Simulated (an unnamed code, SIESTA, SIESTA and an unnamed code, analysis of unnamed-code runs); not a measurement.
# Levels of H_Br in LiBr (Fm-3m), rung by rung (SIESTA and the unnamed code)

Question: at which Fermi levels does H_Br in LiBr (Fm-3m) change its charge, and how much of the answer depends on the basis, the k-points and the program? The model is a cell of 54 host atoms with 1 Br taken out and 1 H put in.

Program: SIESTA and the unnamed code. Level of theory: SIESTA numerical-orbital DFT, PBEsol, DZP basis, PseudoDojo 0.4.1 potentials converted to PSML; charged supercells in a uniform background, point-charge correction with alignment at far sites. Results are calculated unless marked as measured.

## Step 1: Starting point

The cell holds 54 atoms: 27 Li, 26 Br and 1 H. Its edges and angles: a = 11.371 Å, b = 11.371 Å, c = 11.371 Å, α = 60.0°, β = 60.0°, γ = 60.0°. It derives from LiBr (space group Fm-3m). Nearest the centre at fractional (0.500, 0.500, 0.500): H28 at 0.00 Å, Li33 at 2.68 Å, Li51 at 2.68 Å, Li45 at 2.68 Å, Li47 at 2.68 Å, Li29 at 2.68 Å, Li35 at 2.68 Å, Br16 at 3.79 Å.

As a file:

```xyz
54
Lattice="0.0019 8.0406 8.0406 8.0406 0.0019 8.0406 8.0406 8.0406 0.0019" Properties=species:S:1:pos:R:3 pbc="T T T"
Li    0.0000    0.0000    0.0000
Br    2.6805    2.6805    2.6805
Li    2.6802    2.6802    0.0006
Br    5.3608    5.3608    2.6812
Li    5.3604    5.3604    0.0013
Br    8.0410    8.0410    2.6818
Li    2.6802    0.0006    2.6802
Br    5.3608    2.6812    5.3608
Li    5.3604    2.6809    2.6809
Br    8.0410    5.3614    5.3614
Li    8.0406    5.3611    2.6815
Br   10.7212    8.0416    5.3620
Li    5.3604    0.0013    5.3604
Br    8.0410    2.6818    8.0410
Li    8.0406    2.6815    5.3611
Br   10.7212    5.3620    8.0416
Li   10.7209    5.3617    5.3617
Br   13.4014    8.0423    8.0423
Li    0.0006    2.6802    2.6802
Br    2.6812    5.3608    5.3608
Li    2.6809    5.3604    2.6809
Br    5.3614    8.0410    5.3614
Li    5.3611    8.0406    2.6815
Br    8.0416   10.7212    5.3620
Li    2.6809    2.6809    5.3604
Br    5.3614    5.3614    8.0410
Li    5.3611    5.3611    5.3611
H     8.0416    8.0416    8.0416
Li    8.0413    8.0413    5.3617
Br   10.7218   10.7218    8.0423
Li    5.3611    2.6815    8.0406
Br    8.0416    5.3620   10.7212
Li    8.0413    5.3617    8.0413
Br   10.7218    8.0423   10.7218
Li   10.7215    8.0419    8.0419
Br   13.4020   10.7225   10.7225
Li    0.0013    5.3604    5.3604
Br    2.6818    8.0410    8.0410
Li    2.6815    8.0406    5.3611
Br    5.3620   10.7212    8.0416
Li    5.3617   10.7209    5.3617
Br    8.0423   13.4014    8.0423
Li    2.6815    5.3611    8.0406
Br    5.3620    8.0416   10.7212
Li    5.3617    8.0413    8.0413
Br    8.0423   10.7218   10.7218
Li    8.0419   10.7215    8.0419
Br   10.7225   13.4020   10.7225
Li    5.3617    5.3617   10.7209
Br    8.0423    8.0423   13.4014
Li    8.0419    8.0419   10.7215
Br   10.7225   10.7225   13.4020
Li   10.7221   10.7221   10.7221
Br   13.4027   13.4027   13.4027
```

The host's dielectric constants go in as inputs: 3.56 for the electrons alone, 12.63 with the ions, computed on the host (DFPT, PBEsol (unnamed code)).

The cell's shortest repeat is 11.4 Å.

## Step 2: The host's cell

The cell is relaxed in the program that runs the defects, since a lattice taken from elsewhere would leave a stress that the defect's energy picks up.

File host.fdf:

```
SystemName                      LiBr
SystemLabel                     host
NumberOfSpecies                 2
NumberOfAtoms                   2
%block ChemicalSpeciesLabel
  1    3 Li
  2   35 Br
%endblock ChemicalSpeciesLabel
LatticeConstant                 1.0 Ang
%block LatticeVectors
     0.000000000     2.705984683     2.705984683
     2.705984683     0.000000000     2.705984683
     2.705984683     2.705984683     0.000000000
%endblock LatticeVectors
AtomicCoordinatesFormat         Fractional
%block AtomicCoordinatesAndAtomicSpecies
     0.000000000     0.000000000     0.000000000  1
     0.500000000     0.500000000     0.500000000  2
%endblock AtomicCoordinatesAndAtomicSpecies
%block kgrid.MonkhorstPack
    7   0   0  0.00
    0   7   0  0.00
    0   0   7  0.00
%endblock kgrid.MonkhorstPack
XC.Functional                   GGA
XC.Authors                      PBEsol
PAO.BasisSize                   DZP
PAO.EnergyShift                 0.02 Ry
Mesh.Cutoff                     300 Ry
%block PAO.PolarizationScheme
  Li non-perturbative
%endblock PAO.PolarizationScheme
OccupationFunction              FD
ElectronicTemperature           0.01 eV
MaxSCFIterations                150
SCF.MustConverge                true
SCF.Mixer.Method                Pulay
SCF.Mixer.Weight                0.2
SCF.Mixer.History               10
SCF.DM.Tolerance                1.0e-4
SCF.H.Tolerance                 1.0e-3 eV
WriteForces                     true
Charge.Mulliken                 end
Diag.ParallelOverK              true
MD.TypeOfRun                    Broyden
MD.Steps                        90
MD.MaxForceTol                  0.01 eV/Ang
MD.MaxDispl                     0.15 Ang
WriteCoorStep                   true
AtomCoorFormatOut               Fractional
MD.VariableCell                 true
MD.MaxStressTol                 0.1 GPa
```

Launch:

```
$ OMP_NUM_THREADS=1 mpirun -n 4 siesta host.fdf > host.out
```

Output:

```text
Version         : 5.4.2

                           ***********************
                           *  WELCOME TO SIESTA  *
                           ***********************

[...]
reinit: Reading from file host.fdf

reinit: -----------------------------------------------------------------------
reinit: System Name: LiBr
reinit: -----------------------------------------------------------------------
reinit: System Label: host
reinit: -----------------------------------------------------------------------

initatom: Reading input for the pseudopotentials and atomic orbitals ----------
Species number:   1 Atomic number:    3 Label: Li
Species number:   2 Atomic number:   35 Label: Br

[... pseudopotential checks and orbital generation ...]

prinput: Basis input

PAO.BasisType split

%block ChemicalSpeciesLabel
    1    3 Li                      # Species index, atomic number, species label
    2   35 Br                      # Species index, atomic number, species label
%endblock ChemicalSpeciesLabel

%block PAO.Basis                 # Define Basis set
# WARNING: This information might be incomplete!
Li                    3                    # Species label, number of l-shells
 n=1   0   1                         # n, l, Nzeta
   2.258
   1.000
 n=2   0   2                         # n, l, Nzeta
   8.082      6.285
   1.000      1.000
 n=2   1   1                         # n, l, Nzeta
   8.082
   1.000
Br                    2                    # Species label, number of l-shells
 n=4   0   2                         # n, l, Nzeta
   3.992      2.893
[...]
n=4   1   2 P   1                   # n, l, Nzeta, Polarization, NzetaPol
[...]
%endblock PAO.Basis

prinput: ----------------------------------------------------------------------

coor:   Atomic-coordinates input format  =     Fractional

[...]
siesta: System type = bulk

initatomlists: Number of atoms, orbitals, and projectors:      2    19    26

[... echo of the settings ...]

siesta: k-grid: Number of k-points = 172
siesta: k-points from Monkhorst-Pack grid
siesta: k-cutoff (effective) =    13.394 Ang
siesta: k-point supercell and displacements
siesta: k-grid:     7     0     0      0.000
siesta: k-grid:     0     7     0      0.000
siesta: k-grid:     0     0     7      0.000

diag: Algorithm                                     = D&C
diag: Absolute tolerance                            =  0.100E-15
diag: Orthogonalization factor                      =  0.100E-05

superc: Internal auxiliary supercell:     7 x     7 x     7  =     343
superc: Number of atoms, orbitals, and projectors:    686   6517   8918

                     ====================================
                        Begin Broyden opt. move =      0
                     ====================================

outcoor: Atomic coordinates (fractional):
[...]
outcell: Cell volume (Ang**3)        :     38.4929
[...]
Re-using DM from previous geometries...
Number of DMs in history: 1
 DM extrapolation coefficients:
1   1.00000
New DM after history re-use:

InitMesh: MESH = 36 x 36 x 36 = 46656
InitMesh: Mesh cutoff (required, used) =   300.000   373.873 Ry
[...]
iscf     Eharris(eV)        E_KS(eV)     FreeEng(eV)     dDmax    Ef(eV) dHmax(eV)
[...]
scf:    3     -624.693729     -624.693728     -624.693728  0.000206 -5.582934  0.000688
   scf:    4     -624.693728     -624.693728     -624.693728  0.000039 -5.582445  0.000004

SCF Convergence by DM+H criterion
max |DM_out - DM_in|         :     0.0000394001
max |H_out - H_in|      (eV) :     0.0000039076
SCF cycle converged after 4 iterations

Using DM_out to compute the final energy and forces

siesta: E_KS(eV) =             -624.6937

siesta: Atomic forces (eV/Ang):
     1   -0.000000   -0.000001   -0.000000
     2    0.000000    0.000000   -0.000000
   Tot   -0.000000   -0.000000   -0.000000
   Max    0.000001
   Res    0.000000    sqrt( Sum f_i^2 / 3N )
   Max    0.000001    constrained

Stress tensor Voigt[x,y,z,yz,xz,xy] (kbar):       -0.69       -0.69       -0.69       -0.09       -0.09       -0.09
(Free)E + p*V (eV/cell)     -624.6773
Target enthalpy (eV/cell)     -624.6937

siesta: Stress tensor (static) (eV/Ang**3):
[...]
siesta: Pressure (static):          0.68575389  kBar

siesta: Stress tensor (total) (eV/Ang**3):
[...]
siesta: Pressure (total):          0.68575389  kBar

outcoor: Relaxed atomic coordinates (fractional):
    0.00000000    0.00000000    0.00000003   1       1  Li
    0.50000000    0.50000000    0.50000000   2       2  Br

outcell: Unit cell vectors (Ang):
[...]
2.680213    0.000648    2.680213
        2.680213    2.680213    0.000648

outcell: Cell vector modules (Ang)   :    3.790394    3.790394    3.790394
outcell: Cell angles (23,13,12) (deg):     59.9840     59.9840     59.9840
outcell: Cell volume (Ang**3)        :     38.4929

[...]
siesta: Final energy (eV):
siesta:  Band Struct. =    -190.797497
siesta:       Kinetic =     262.885090
siesta:       Hartree =      84.153252
[...]
siesta:         Exch. =    -170.647113
siesta:         Corr. =     -15.330502
[...]
siesta:   Exch.-corr. =    -185.977615
siesta:  Ion-electron =    -462.938690
siesta:       Ion-ion =    -322.815765
[...]
siesta:         Total =    -624.693728
siesta:         Fermi =      -5.582445

siesta: Stress tensor (static) (eV/Ang**3):
siesta:    -0.000428   -0.000054   -0.000054
siesta:    -0.000054   -0.000428   -0.000054
siesta:    -0.000054   -0.000054   -0.000428

siesta: Constrained stress tensor (static) (eV/Ang**3):
siesta:    -0.000428   -0.000054   -0.000054
siesta:    -0.000054   -0.000428   -0.000054
siesta:    -0.000054   -0.000054   -0.000428

siesta: Cell volume =         38.492909 Ang**3

siesta: Pressure (static):
siesta:                Solid            Molecule  Units
siesta:           0.00000466          0.00000466  Ry/Bohr**3
siesta:           0.00042801          0.00042800  eV/Ang**3
siesta:           0.68575389          0.68573175  kBar

[...]
mulliken: Qtot =       10.000

Mulliken Atomic Populations:
Atom #   charge [q] valence [e]  Species
     1    -0.543156    3.543156  Li
     2     0.543156    6.456844  Br
 Total    -0.000000

Job completed
```

It took 14 s on 4 MPI ranks of Arm Neoverse N1, shared host; peak memory 0.67 GiB; 54 s of CPU time.

The volume went from 39.63 to 38.49 Å³ (-2.9 %) in 8 steps.

## Step 3: Is the host at rest in this supercell?

The defect-free supercell is relaxed from atoms displaced by 0.05 Å at random. If the crystal tilts or distorts on its own, that energy would otherwise be counted to the defect.

File host.fdf:

```
SystemName                      LiBr
SystemLabel                     host
NumberOfSpecies                 2
NumberOfAtoms                   54
%block ChemicalSpeciesLabel
  1    3 Li
  2   35 Br
%endblock ChemicalSpeciesLabel
LatticeConstant                 1.0 Ang
%block LatticeVectors
     0.001944000     8.040639000     8.040639000
     8.040639000     0.001944000     8.040639000
     8.040639000     8.040639000     0.001944000
%endblock LatticeVectors
AtomicCoordinatesFormat         Fractional
%block AtomicCoordinatesAndAtomicSpecies
    -0.003137735    -0.003074683     0.003310010  1
     0.168192056     0.169827664     0.161549727  2
    -0.002988575     0.004806313     0.330842915  1
     0.166908549     0.163996752     0.504992003  2
[... 44 atom lines left out ...]
     0.667462695     0.666997252    -0.004881647  1
     0.830229740     0.838384004     0.164784774  2
     0.665033656     0.671349108     0.333980326  1
     0.831098919     0.838497485     0.497365834  2
     0.671676793     0.666617130     0.664983054  1
     0.828278288     0.833394761     0.836403902  2
%endblock AtomicCoordinatesAndAtomicSpecies
%block kgrid.MonkhorstPack
    1   0   0  0.25
    0   1   0  0.25
    0   0   1  0.25
%endblock kgrid.MonkhorstPack
XC.Functional                   GGA
XC.Authors                      PBEsol
PAO.BasisSize                   DZP
PAO.EnergyShift                 0.02 Ry
Mesh.Cutoff                     300 Ry
%block PAO.PolarizationScheme
  Li non-perturbative
%endblock PAO.PolarizationScheme
OccupationFunction              FD
ElectronicTemperature           0.01 eV
MaxSCFIterations                150
SCF.MustConverge                true
SCF.Mixer.Method                Pulay
SCF.Mixer.Weight                0.2
SCF.Mixer.History               10
SCF.DM.Tolerance                3.0e-4
SCF.H.Tolerance                 3.0e-3 eV
WriteForces                     true
Charge.Mulliken                 end
MD.TypeOfRun                    Broyden
MD.Steps                        90
MD.MaxForceTol                  0.02 eV/Ang
MD.MaxDispl                     0.15 Ang
WriteCoorStep                   true
AtomCoorFormatOut               Fractional
```

Launch:

```
$ OMP_NUM_THREADS=1 mpirun -n 8 siesta host.fdf > host.out
```

Output:

```text
Version         : 5.4.2

                           ***********************
                           *  WELCOME TO SIESTA  *
                           ***********************

[...]
reinit: Reading from file host.fdf

reinit: -----------------------------------------------------------------------
reinit: System Name: LiBr
reinit: -----------------------------------------------------------------------
reinit: System Label: host
reinit: -----------------------------------------------------------------------

initatom: Reading input for the pseudopotentials and atomic orbitals ----------
Species number:   1 Atomic number:    3 Label: Li
Species number:   2 Atomic number:   35 Label: Br

[... pseudopotential checks and orbital generation ...]

prinput: Basis input

PAO.BasisType split

%block ChemicalSpeciesLabel
    1    3 Li                      # Species index, atomic number, species label
    2   35 Br                      # Species index, atomic number, species label
%endblock ChemicalSpeciesLabel

%block PAO.Basis                 # Define Basis set
# WARNING: This information might be incomplete!
[...]
siesta:         Exch. =   -4609.484090
siesta:         Corr. =    -413.872964
[...]
siesta:   Exch.-corr. =   -5023.357054
siesta:  Ion-electron =  -12506.516218
siesta:       Ion-ion =   -8716.007962
[...]
siesta:         Total =  -16865.525313
siesta:         Fermi =      -2.018645

siesta: Stress tensor (static) (eV/Ang**3):
siesta:    -0.003449    0.002123    0.002123
siesta:     0.002123   -0.003460    0.002127
siesta:     0.002123    0.002127   -0.003447

siesta: Cell volume =       1039.307734 Ang**3

siesta: Pressure (static):
siesta:                Solid            Molecule  Units
siesta:           0.00003760          0.00003794  Ry/Bohr**3
siesta:           0.00345199          0.00348375  eV/Ang**3
siesta:           5.53069502          5.58157941  kBar

[...]
mulliken: Qtot =      270.000

Mulliken Atomic Populations:
Atom #   charge [q] valence [e]  Species
     1    -0.533772    3.533772  Li
     2     0.535321    6.464679  Br
     3    -0.535011    3.535011  Li
     4     0.535126    6.464874  Br
     5    -0.534208    3.534208  Li
     6     0.535012    6.464988  Br
[...]
51    -0.534528    3.534528  Li
    52     0.535229    6.464771  Br
    53    -0.535839    3.535839  Li
    54     0.535174    6.464826  Br
 Total     0.000000

Job completed
```

Elapsed: 75 s, on 8 MPI ranks; peak memory 1.8 GiB; 9.9 min of CPU time.

After 7 steps the atoms stand at most 0.01 Å from their symmetric sites, so the symmetric structure holds.

## Step 4: Band edges

Levels are counted from the valence top, which comes from the unit cell, dense mesh; the energy of the host comes from the defect-free supercell at the defects' own k-points, so that the host's part of the sampling error cancels.

File host.fdf:

```
SystemName                      LiBr
SystemLabel                     host
NumberOfSpecies                 2
NumberOfAtoms                   2
%block ChemicalSpeciesLabel
  1    3 Li
  2   35 Br
%endblock ChemicalSpeciesLabel
LatticeConstant                 1.0 Ang
%block LatticeVectors
     0.000648000     2.680213000     2.680213000
     2.680213000     0.000648000     2.680213000
     2.680213000     2.680213000     0.000648000
%endblock LatticeVectors
AtomicCoordinatesFormat         Fractional
%block AtomicCoordinatesAndAtomicSpecies
     0.000000000     0.000000000     0.000000000  1
     0.500000000     0.500000000     0.500000000  2
%endblock AtomicCoordinatesAndAtomicSpecies
%block kgrid.MonkhorstPack
   10   0   0  0.00
    0  10   0  0.00
    0   0  10  0.00
%endblock kgrid.MonkhorstPack
XC.Functional                   GGA
XC.Authors                      PBEsol
PAO.BasisSize                   DZP
PAO.EnergyShift                 0.02 Ry
Mesh.Cutoff                     300 Ry
%block PAO.PolarizationScheme
  Li non-perturbative
%endblock PAO.PolarizationScheme
OccupationFunction              FD
ElectronicTemperature           0.01 eV
MaxSCFIterations                150
SCF.MustConverge                true
SCF.Mixer.Method                Pulay
SCF.Mixer.Weight                0.2
SCF.Mixer.History               10
SCF.DM.Tolerance                1.0e-4
SCF.H.Tolerance                 1.0e-3 eV
WriteForces                     true
Charge.Mulliken                 end
Diag.ParallelOverK              true
```

Launch:

```
$ OMP_NUM_THREADS=1 mpirun -n 2 siesta host.fdf > host.out
```

Output:

```text
Version         : 5.4.2

                           ***********************
                           *  WELCOME TO SIESTA  *
                           ***********************

[...]
reinit: Reading from file host.fdf

reinit: -----------------------------------------------------------------------
reinit: System Name: LiBr
reinit: -----------------------------------------------------------------------
reinit: System Label: host
reinit: -----------------------------------------------------------------------

initatom: Reading input for the pseudopotentials and atomic orbitals ----------
Species number:   1 Atomic number:    3 Label: Li
Species number:   2 Atomic number:   35 Label: Br

[... pseudopotential checks and orbital generation ...]

prinput: Basis input

PAO.BasisType split

%block ChemicalSpeciesLabel
    1    3 Li                      # Species index, atomic number, species label
    2   35 Br                      # Species index, atomic number, species label
%endblock ChemicalSpeciesLabel

%block PAO.Basis                 # Define Basis set
# WARNING: This information might be incomplete!
[...]
(Free)E + p*V (eV/cell)     -624.6779
Target enthalpy (eV/cell)     -624.6938
[...]
siesta: Final energy (eV):
siesta:  Band Struct. =    -190.798495
siesta:       Kinetic =     262.883972
siesta:       Hartree =      84.152219
siesta:         Exch. =    -170.646691
siesta:         Corr. =     -15.330519
siesta:   Exch.-corr. =    -185.977209
siesta:  Ion-electron =    -462.937000
siesta:       Ion-ion =    -322.815799
siesta:         Total =    -624.693817
siesta:         Fermi =      -5.584243
[...]
siesta: Stress tensor (static) (eV/Ang**3):
siesta:    -0.000414   -0.000054   -0.000054
siesta:    -0.000054   -0.000414   -0.000054
siesta:    -0.000054   -0.000054   -0.000414
[...]
siesta: Cell volume =         38.492879 Ang**3
[...]
siesta: Pressure (static):
siesta:                Solid            Molecule  Units
siesta:           0.00000451          0.00000451  Ry/Bohr**3
siesta:           0.00041432          0.00041432  eV/Ang**3
siesta:           0.66381187          0.66381188  kBar
[...]
mulliken: Qtot =       10.000

Mulliken Atomic Populations:
Atom #   charge [q] valence [e]  Species
     1    -0.543215    3.543215  Li
     2     0.543215    6.456785  Br
 Total    -0.000000

Job completed
```

It took 5.8 s on 2 MPI ranks; peak memory 0.35 GiB; 11 s of CPU time.

The gap at this level is 5.54 eV.

Test of the sampling: at one point at (¼, ¼, ¼) the host's energy lies 22 meV an atom above its value on the primitive cell's dense mesh, a warning that formation energies at this sampling may be off by tenths of an eV.

(Continued in part 2 of 3.)

[Logs are printed without paths, hosts, clocks, repeated set-up lines and the standing remarks that a program may print on its own settings, such as how far it seeks lower states.]

[Hosts, paths, dates, database ids (printed as entryN), source tags and the programs' standing remarks are cut or masked in the printed files.]

[For some hosts the program warned that the k-mesh of the response run may be too coarse for force constants and the static dielectric constant; such warnings are not shown here.]

[Charge tables in the logs are Mulliken or Hirshfeld populations, whose sizes and signs can differ; where basis functions stand at a vacancy, SIESTA counts their charge against the missing atom's valence.]

[In relaxation paths of CP2K, step 0 can be the structure after the first move, since the trajectory file begins there, and the last row can be the final structure solved once more.]
